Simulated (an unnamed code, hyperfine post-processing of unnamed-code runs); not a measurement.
# Reading the 17O spectrum of Li2MnO3

Calculated values: DFT, PBEsol+U, plane-wave PAW, default files (PAW set soft_2), collinear spin, scalar-relativistic (unnamed code), contact and point-dipole shifts scaled to 340 K with Θ = 0 K (a pure Curie law); spin-only moments, above the ordering temperature.

```xyz
12
Lattice="2.4583 -4.2533 0.0000 2.4583 4.2533 0.0000 -1.6627 0.0000 4.7278" Properties=species:S:1:pos:R:3 pbc="T T T"
Mn    2.4583    2.8319    0.0000
Mn    2.4583   -2.8319    0.0000
O     3.3329    1.5170    1.0599
O    -0.0790    1.5170    3.6680
O    -0.0790   -1.5170    3.6680
O     3.3329   -1.5170    1.0599
O     2.5508    0.0000    3.6524
O     0.7031    0.0000    1.0755
Li    1.6269   -1.3734    2.3639
Li    1.6269    1.3734    2.3639
Li   -0.8314    0.0000    2.3639
Li    2.4583    0.0000    0.0000
```

17O MAS at 11.7 T (67.6 MHz), 40 kHz, 340 K; contact and dipolar shift alone, no orbital or quadrupolar part; lines under 1.5 % of the strongest are left out. NMR lines, with heights relative to the strongest:

| position (ppm) | intensity |
| --- | --- |
| -1972.4 | 1.6 |
| -1446.5 | 3.7 |
| -1380.3 | 5.6 |
| -854.4 | 13 |
| -788.3 | 14 |
| -262.3 | 29 |
| -196.2 | 24 |
| 329.7 | 49 |
| 395.9 | 18 |
| 921.8 | 30 |
| 988.0 | 28 |
| 1513.9 | 54 |
| 1580.1 | 50 |
| 2106.0 | 100 |
| 2172.1 | 28 |
| 2698.1 | 60 |
| 2764.2 | 8.5 |
| 3290.1 | 17 |
| 3356.3 | 2.1 |
| 3882.2 | 4.1 |

Q: Find the isotropic shifts among the lines and assign them to the O sites.

Sidebands are spaced by 592 ppm (the spinning rate over the resonance of 67.6 MHz). An isotropic line need not be the tallest: it is the area-weighted centre of its own family of sidebands, and the one that stays put when the rate is changed. Isotropic shifts: 1514 ppm for atom 3 and the 3 atoms equivalent to it (bonded to 2 Mn at 1.90 Å), reduced anisotropy -2531 ppm; 988 ppm for atom 7 and the 1 atom equivalent to it (bonded to 2 Mn at 1.92 Å), reduced anisotropy -2462 ppm. The families' total areas stand as 2:1, which settles the match.

Cost of the run (unnamed code, SCF and fields at the nuclei, PBEsol+U, spin-polarised, Li2MnO3, 12 atoms, k-mesh 5×5×5, cutoff 420 eV): 16 s of wall time on 4 threads of Arm Neoverse V1, shared host.

[Logs are printed without paths, hosts, clocks, repeated set-up lines and the standing remarks that a program may print on its own settings, such as how far it seeks lower states.]

[Hosts, paths, dates, database ids (printed as entryN), source tags and the programs' standing remarks are cut or masked in the printed files.]
